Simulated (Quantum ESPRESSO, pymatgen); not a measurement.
# VN: relaxed cells against the measured structure

A determination of VN (doi:10.3390/min10020150, 2020; from the Crystallography Open Database) has the symmetry Fm-3m by its coordinates and, in the standard setting, a = 4.1328 Å, at 293 K. Of 2 other database entries left by a screen for date, conditions and known doubts (one for each paper, copies merged, outliers from papers on other subjects dropped), 2 agree within 0.3 % on the edges; their volumes differ by -0.6 to -0.3 %. The calculations give a static lattice, without the thermal and zero-point expansion that the measured cell holds, so a cell somewhat smaller than measured can be the better one. How near does each level of theory come, and at what cost?

Calculated with Quantum ESPRESSO 7.5; plane-wave DFT, scalar-relativistic, without spin-orbit coupling; levels PBE, LDA, vdW-DF-cx, PBE+U, rVV10 and PBE-D3(BJ), program as each step says.

## Step 1: The structure

The structure is cubic, space group Fm-3m (No. 225). The conventional cell has a = 4.133 Å, b = 4.133 Å, c = 4.133 Å, α = 90.00°, β = 90.00°, γ = 90.00°. V has 6 N at 2.07 Å nearest. Nearest to N lie 6 V at 2.07 Å. Farther neighbours and most contacts between anions are not listed.

## Step 2: PBE, the base run (Quantum ESPRESSO, GBRV 1.5 ultrasoft)

PBE is the base level; it sets the cell against which the other runs are read. The cutoff is 544 eV.

The input, pw.in:

```
&control
  calculation = 'vc-relax'
  pseudo_dir = './'
  outdir = './tmp'
  disk_io = 'none'
  tstress = .true.
  tprnfor = .true.
  forc_conv_thr = 3.89e-04
  etot_conv_thr = 1.0e-4
  nstep = 60
/
&system
  ibrav = 0
  nat = 2
  ntyp = 2
  ecutwfc = 40
  ecutrho = 240
  occupations = 'smearing'
  smearing = 'fd'
  degauss = 0.00367
  nspin = 2
  starting_magnetization(1) = 0.40
/
&electrons
  conv_thr = 1.0e-08
  mixing_beta = 0.4
  electron_maxstep = 120
/
&ions
/
&cell
  press_conv_thr = 0.15
/
ATOMIC_SPECIES
  V 50.941 v_pbe_v1.4.uspp.F.UPF
  N 14.007 n_pbe_v1.2.uspp.F.UPF
CELL_PARAMETERS angstrom
  0.00000000 2.06640000 2.06640000
  2.06640000 0.00000000 2.06640000
  2.06640000 2.06640000 0.00000000
ATOMIC_POSITIONS crystal
  V 0.50000000 0.50000000 0.50000000
  N 0.00000000 0.00000000 0.00000000
K_POINTS automatic
  11 11 11 0 0 0
```

Command:

```console
$ OMP_NUM_THREADS=1 mpirun -n 4 pw.x -nk 4 -in pw.in > pw.x.log
```

Output:

```text
Program PWSCF v.7.5 starts

     This program is part of the open-source Quantum ESPRESSO suite
     for quantum simulation of materials; please cite
         "P. Giannozzi et al., J. Phys.:Condens. Matter 21 395502 (2009);
         "P. Giannozzi et al., J. Phys.:Condens. Matter 29 465901 (2017);
         "P. Giannozzi et al., J. Chem. Phys. 152 154105 (2020);
          URL
     in publications or presentations arising from this work. More details at

     Parallel version (MPI & OpenMP), running on       4 processor cores
     Number of MPI processes:                 4
     Threads/MPI process:                     1

     MPI processes distributed on     1 nodes
     527602 MiB available memory on the printing compute node when the environment starts

     Current dimensions of program PWSCF are:
     Max number of different atomic species (ntypx) = 10
     Max number of k-points (npk) =  40000
     Max angular momentum in pseudopotentials (lmaxx) =  4
     Message from routine setup:
     using ibrav=0 with symmetry is DISCOURAGED, use correct ibrav instead

     K-points division:     npool     =       4
     Subspace diagonalization in iterative solution of the eigenvalue problem:
     a serial algorithm will be used

     G-vector sticks info
     --------------------
     sticks:   dense  smooth     PW     G-vecs:    dense   smooth      PW
     Sum         499     337    121                 7391     4015     821

     Using Slab Decomposition

     bravais-lattice index     =            0
     lattice parameter (alat)  =       5.5224  a.u.
     unit-cell volume          =     119.0885 (a.u.)^3
     number of atoms/cell      =            2
     number of atomic types    =            2
     number of electrons       =        18.00
     number of Kohn-Sham states=           13
     kinetic-energy cutoff     =      40.0000  Ry
     charge density cutoff     =     240.0000  Ry
     scf convergence threshold =      1.0E-08
     mixing beta               =       0.4000
     number of iterations used =            8  plain     mixing
     energy convergence thresh.=      1.0E-04
     force convergence thresh. =      3.9E-04
     press convergence thresh. =      1.5E-01
     Exchange-correlation= SLA  PW   PBE  PBE
                           (   1   4   3   4   0   0   0)
     nstep                     =           60

     celldm(1)=   5.522405  celldm(2)=   0.000000  celldm(3)=   0.000000
     celldm(4)=   0.000000  celldm(5)=   0.000000  celldm(6)=   0.000000

     crystal axes: (cart. coord. in units of alat)
               a(1) = (   0.000000   0.707107   0.707107 )
               a(2) = (   0.707107   0.000000   0.707107 )
               a(3) = (   0.707107   0.707107   0.000000 )

     reciprocal axes: (cart. coord. in units 2 pi/alat)
               b(1) = ( -0.707107  0.707107  0.707107 )
               b(2) = (  0.707107 -0.707107  0.707107 )
               b(3) = (  0.707107  0.707107 -0.707107 )

     PseudoPot. # 1 for V  read from file:
     ./v_pbe_v1.4.uspp.F.UPF
     Pseudo is Ultrasoft + core correction, Zval = 13.0
     Generated by new atomic code, or converted to UPF format
     Using radial grid of  853 points,  6 beta functions with:
                l(1) =   0
                l(2) =   0
                l(3) =   1
                l(4) =   1
                l(5) =   2
                l(6) =   2
     Q(r) pseudized with  8 coefficients,  rinner =    1.100   1.100   1.100
                                                       1.100   1.100

     PseudoPot. # 2 for N  read from file:
     ./n_pbe_v1.2.uspp.F.UPF
     Pseudo is Ultrasoft + core correction, Zval =  5.0
     Generated by new atomic code, or converted to UPF format
     Using radial grid of  729 points,  4 beta functions with:
                l(1) =   0
                l(2) =   0
                l(3) =   1
                l(4) =   1
     Q(r) pseudized with  8 coefficients,  rinner =    0.900   0.900   0.900

     atomic species   valence    mass     pseudopotential
     V                13.00    50.94100     V ( 1.00)
     N                 5.00    14.00700     N ( 1.00)

     Starting magnetic structure
     atomic species   magnetization
     V               0.400
     N               0.000

     48 Sym. Ops., with inversion, found

   Cartesian axes

     site n.     atom                  positions (alat units)
         1        V      tau(   1) = (   0.7071068   0.7071068   0.7071068  )
         2        N      tau(   2) = (   0.0000000   0.0000000   0.0000000  )

     number of k points=    56  Fermi-Dirac smearing, width (Ry)=  0.0037
     [... k-point list left out ...]

     Dense  grid:     7391 G-vectors     FFT dimensions: (  27,  27,  27)

     Smooth grid:     4015 G-vectors     FFT dimensions: (  24,  24,  24)

     Estimated max dynamical RAM per process >      21.53 MB

     Estimated total dynamical RAM >      75.29 MB

     Check: negative core charge=   -0.000009
     Generating pointlists ...
     new r_m :   0.2917 (alat units)  1.6108 (a.u.) for type    1
     new r_m :   0.2917 (alat units)  1.6108 (a.u.) for type    2

     Initial potential from superposition of free atoms

     starting charge      17.9988, renormalised to      18.0000
[...]
reciprocal axes: (cart. coord. in units 2 pi/alat)
               b(1) = ( -0.709904  0.709904  0.709904 )
               b(2) = (  0.709904 -0.709904  0.709904 )
               b(3) = (  0.709904  0.709904 -0.709904 )

     PseudoPot. # 1 for V  read from file:
     ./v_pbe_v1.4.uspp.F.UPF
     Pseudo is Ultrasoft + core correction, Zval = 13.0
     Generated by new atomic code, or converted to UPF format
     Using radial grid of  853 points,  6 beta functions with:
[...]
l(6) =   2
     Q(r) pseudized with  8 coefficients,  rinner =    1.100   1.100   1.100
                                                       1.100   1.100

     PseudoPot. # 2 for N  read from file:
     ./n_pbe_v1.2.uspp.F.UPF
     Pseudo is Ultrasoft + core correction, Zval =  5.0
     Generated by new atomic code, or converted to UPF format
     Using radial grid of  729 points,  4 beta functions with:
                l(1) =   0
                l(2) =   0
                l(3) =   1
                l(4) =   1
     Q(r) pseudized with  8 coefficients,  rinner =    0.900   0.900   0.900

     atomic species   valence    mass     pseudopotential
     V                13.00    50.94100     V ( 1.00)
     N                 5.00    14.00700     N ( 1.00)

     Starting magnetic structure
     atomic species   magnetization
     V               0.000
     N              -0.000

     48 Sym. Ops., with inversion, found

   Cartesian axes

     site n.     atom                  positions (alat units)
         1        V      tau(   1) = (   0.7043206   0.7043206   0.7043206  )
         2        N      tau(   2) = (   0.0000000  -0.0000000  -0.0000000  )

     number of k points=    56  Fermi-Dirac smearing, width (Ry)=  0.0037
     [... k-point list left out ...]

     Dense  grid:     7391 G-vectors     FFT dimensions: (  27,  27,  27)

     Smooth grid:     4015 G-vectors     FFT dimensions: (  24,  24,  24)

     Estimated max dynamical RAM per process >      21.60 MB

     Estimated total dynamical RAM >      75.59 MB

     Check: negative core charge=   -0.000008
     Generating pointlists ...

     Initial potential from superposition of free atoms

     starting charge      17.9988, renormalised to      18.0000
     Starting wfcs are   14 randomized atomic wfcs

[...]
per-process dynamical memory:    28.6 Mb

     Self-consistent Calculation

[...]
total energy              =    -165.36094593 Ry
[...]
iteration #  8     ecut=    40.00 Ry     beta= 0.40
     Davidson diagonalization with overlap
     ethr =  1.60E-08,  avg # of iterations =  2.4

     total cpu time spent up to now is       12.8 secs

     total energy              =    -165.36094712 Ry
     estimated scf accuracy    <       0.00000307 Ry

     total magnetization       =     0.00 Bohr mag/cell
     absolute magnetization    =     0.00 Bohr mag/cell

     iteration #  9     ecut=    40.00 Ry     beta= 0.40
     Davidson diagonalization with overlap
     ethr =  1.60E-08,  avg # of iterations =  1.0

     total cpu time spent up to now is       13.0 secs

     total energy              =    -165.36094718 Ry
     estimated scf accuracy    <       0.00000037 Ry

     total magnetization       =     0.00 Bohr mag/cell
     absolute magnetization    =     0.00 Bohr mag/cell

     iteration # 10     ecut=    40.00 Ry     beta= 0.40
     Davidson diagonalization with overlap
     ethr =  2.04E-09,  avg # of iterations =  1.9

     total cpu time spent up to now is       13.3 secs

     total energy              =    -165.36094725 Ry
     estimated scf accuracy    <          4.3E-09 Ry

     total magnetization       =     0.00 Bohr mag/cell
     absolute magnetization    =     0.00 Bohr mag/cell

     iteration # 11     ecut=    40.00 Ry     beta= 0.40
     Davidson diagonalization with overlap
     ethr =  2.41E-11,  avg # of iterations =  1.9

     total cpu time spent up to now is       13.6 secs

     total energy              =    -165.36094725 Ry
     estimated scf accuracy    <          9.7E-10 Ry

     total magnetization       =     0.00 Bohr mag/cell
     absolute magnetization    =     0.00 Bohr mag/cell

     iteration # 12     ecut=    40.00 Ry     beta= 0.40
     Davidson diagonalization with overlap
     ethr =  5.39E-12,  avg # of iterations =  1.4

     Magnetic moment per site  (integrated on atomic sphere of radius R)
     atom   1 (R=0.292)  charge= 10.0604  magn=  0.0000
     atom   2 (R=0.292)  charge=  4.5929  magn= -0.0000

     total cpu time spent up to now is       13.8 secs

     End of self-consistent calculation
     [... eigenvalues left out ...]
     the Fermi energy is    18.5992 ev

!    total energy              =    -165.36094725 Ry
     estimated scf accuracy    <          1.5E-11 Ry
     smearing contrib. (-TS)   =      -0.00108526 Ry
     internal energy E=F+TS    =    -165.35986199 Ry

     The total energy is F=E-TS. E is the sum of the following terms:
     one-electron contribution =     -37.68587021 Ry
     hartree contribution      =      30.00042500 Ry
     xc contribution           =     -25.12306034 Ry
     ewald contribution        =    -132.55135643 Ry

     total magnetization       =     0.00 Bohr mag/cell
     absolute magnetization    =     0.00 Bohr mag/cell

     convergence has been achieved in  12 iterations

     Forces acting on atoms (cartesian axes, Ry/au):

     atom    1 type  1   force =     0.00000000   -0.00000000   -0.00000000
     atom    2 type  2   force =     0.00000000   -0.00000000   -0.00000000

     Total force =     0.000000     Total SCF correction =     0.000000

     Computing stress (Cartesian axis) and pressure

          total   stress  (Ry/bohr**3)                   (kbar)     P=       -0.20
  -0.00000138  -0.00000000  -0.00000000           -0.20       -0.00       -0.00
  -0.00000000  -0.00000138  -0.00000000           -0.00       -0.20       -0.00
  -0.00000000  -0.00000000  -0.00000138           -0.00       -0.00       -0.20

     Message from routine punch:
     Nothing written, as per user request (disk_io='none')

     [... timings left out ...]
=------------------------------------------------------------------------------=
   JOB DONE.
=------------------------------------------------------------------------------=
```

The job ended after 15 s (4 MPI ranks of Arm Neoverse V2, shared host; peak memory 0.24 GiB).

The steps of the relaxation:

```
step  energy less that of the first step (eV)  largest force (eV/Å)  volume (Å³)
   1                                   0.0000                0.0000        17.65
   2                                  -0.0016                0.0000        17.32
   3                                  -0.0024                0.0000        17.44
   4                                  -0.0024                0.0000        17.44
   5                                  -0.0023                0.0000        17.44
```

```
conventional cell, symmetrised  before  after  change
                         a (Å)   4.133  4.117  -0.4 %
                         b (Å)   4.133  4.117  -0.4 %
                         c (Å)   4.133  4.117  -0.4 %
              volume (Å³/atom)    8.82   8.72  -1.2 %
```

Final coordinates:

```xyz
2
Lattice="0.0000 2.0583 2.0583 2.0583 0.0000 2.0583 2.0583 2.0583 0.0000" Properties=species:S:1:pos:R:3 pbc="T T T"
V     2.0583    2.0583    2.0583
N     0.0000    0.0000    0.0000
```

Quantum ESPRESSO ends a cell relaxation with one calculation on a basis chosen anew, whose energy isn't comparable with those of the walk. The program keeps the symmetry of the start, so no distortion to lower symmetry was tested.

Conventional cell: a = 4.1165 Å (-0.39 %); volume 8.720 Å³ an atom; the starting moments died out.

PBE: volume error -1.2 %.

## Step 3: LDA

The local density approximation comes next; it usually gives cells that are too small.

Changes to pw.in since step 2:

```diff
@@ -34,4 +34,4 @@
 ATOMIC_SPECIES
-  V 50.941 v_pbe_v1.4.uspp.F.UPF
-  N 14.007 n_pbe_v1.2.uspp.F.UPF
+  V 50.941 v_lda_v1.4.uspp.F.UPF
+  N 14.007 n_lda_v1.2.uspp.F.UPF
 CELL_PARAMETERS angstrom
```

Output:

```text
[banner, memory and clock lines left out]
Program PWSCF v.7.5 starts

          URL

     Message from routine setup:
     using ibrav=0 with symmetry is DISCOURAGED, use correct ibrav instead

     G-vector sticks info

     bravais-lattice index     =            0
     lattice parameter (alat)  =       5.5224  a.u.
     unit-cell volume          =     119.0885 (a.u.)^3
     number of atoms/cell      =            2
[...]
Computing stress (Cartesian axis) and pressure

          total   stress  (Ry/bohr**3)                   (kbar)     P=       -0.44
[...]
-0.00000000  -0.00000299   0.00000000           -0.00       -0.44        0.00
  -0.00000000   0.00000000  -0.00000299           -0.00        0.00       -0.44

     Message from routine punch:
     Nothing written, as per user request (disk_io='none')

     [... timings left out ...]
[key lines of the parts left out:]
!    total energy              =    -165.41573724 Ry
total magnetization       =    -0.00 Bohr mag/cell
the Fermi energy is    19.4317 ev
convergence has been achieved in  12 iterations
```

Run time: 20 s. Hardware: 4 MPI ranks; peak memory 0.24 GiB.

Conventional cell: a = 4.0439 Å (-2.15 %); volume 8.266 Å³ an atom; the starting moments died out.

LDA: volume error -6.3 %, against -1.2 % for PBE; the edges move by 1.76 % at most.

## Step 4: vdW-DF-cx

vdW-DF-cx is a nonlocal functional that holds dispersion in the density itself; it runs on the PBE potentials.

Changes to pw.in since step 3:

```diff
@@ -20,2 +20,3 @@
   degauss = 0.00367
+  input_dft = 'vdw-df-cx'
   nspin = 2
@@ -34,4 +35,4 @@
 ATOMIC_SPECIES
-  V 50.941 v_lda_v1.4.uspp.F.UPF
-  N 14.007 n_lda_v1.2.uspp.F.UPF
+  V 50.941 v_pbe_v1.4.uspp.F.UPF
+  N 14.007 n_pbe_v1.2.uspp.F.UPF
 CELL_PARAMETERS angstrom
```

Output:

```text
[banner, memory and clock lines left out]
Program PWSCF v.7.5 starts

          URL

     IMPORTANT: XC functional enforced from input :
     Exchange-correlation= VDW-DF-CX
                           (   1   4  27   0   1   0   0)
     Any further DFT definition will be discarded
     Please, verify this is what you really want

     Message from routine setup:
[...]
Message from routine punch:
     Nothing written, as per user request (disk_io='none')

     [... timings left out ...]
Note: The following floating-point exceptions are signalling: IEEE_UNDERFLOW_FLAG
Note: The following floating-point exceptions are signalling: IEEE_UNDERFLOW_FLAG
Note: The following floating-point exceptions are signalling: IEEE_UNDERFLOW_FLAG
Note: The following floating-point exceptions are signalling: IEEE_UNDERFLOW_FLAG
[key lines of the parts left out:]
!    total energy              =    -165.31295700 Ry
total magnetization       =    -0.00 Bohr mag/cell
the Fermi energy is    19.0209 ev
convergence has been achieved in  12 iterations
```

Wall time 32 s (4 MPI ranks); peak memory 0.27 GiB.

Conventional cell: a = 4.0845 Å (-1.17 %); volume 8.518 Å³ an atom; the starting moments died out.

vdW-DF-cx: volume error -3.5 %, against -1.2 % for PBE; the edges move by 0.78 % at most.

## Step 5: PBE+U (V 3.1 eV)

A Hubbard U on the d shell shifts its levels and weakens its share in the bonds.

Changes to pw.in since step 4:

```diff
@@ -20,3 +20,2 @@
   degauss = 0.00367
-  input_dft = 'vdw-df-cx'
   nspin = 2
@@ -46 +45,3 @@
   11 11 11 0 0 0
+HUBBARD ortho-atomic
+  U V-3d 3.1
```

Output:

```text
[banner, memory and clock lines left out]
Program PWSCF v.7.5 starts

          URL

     Message from routine setup:
     using ibrav=0 with symmetry is DISCOURAGED, use correct ibrav instead

     G-vector sticks info

     bravais-lattice index     =            0
     lattice parameter (alat)  =       5.5224  a.u.
     unit-cell volume          =     119.0885 (a.u.)^3
     number of atoms/cell      =            2
[...]
Computing stress (Cartesian axis) and pressure

     negative rho (up, down):  3.679E-05 1.167E-03
          total   stress  (Ry/bohr**3)                   (kbar)     P=        3.32
[...]
0.00000000   0.00002259  -0.00000000            0.00        3.32       -0.00
  -0.00000000  -0.00000000   0.00002259           -0.00       -0.00        3.32

     Message from routine punch:
     Nothing written, as per user request (disk_io='none')

     [... timings left out ...]
[key lines of the parts left out:]
!    total energy              =    -165.13104111 Ry
total magnetization       =     1.98 Bohr mag/cell
the Fermi energy is    15.9748 ev
convergence has been achieved in  14 iterations
```

It took 19 s on 4 MPI ranks; peak memory 0.27 GiB.

Conventional cell: a = 4.2589 Å (+3.05 %); volume 9.656 Å³ an atom; total moment 1.98 μB a primitive cell.

PBE+U (V 3.1 eV): volume error +9.4 %, against -1.2 % for PBE; the edges move by 3.46 % at most. The moment changes too, from 0.00 to 1.98 μB, and moment and volume are coupled.

(Continued in part 2 of 2.)

[Logs are printed without paths, hosts, clocks, repeated set-up lines and the standing remarks that a program may print on its own settings, such as how far it seeks lower states.]

[Hosts, paths, dates, database ids (printed as entryN), source tags and the programs' standing remarks are cut or masked in the printed files.]

[Quantum ESPRESSO's closing line is left out.]
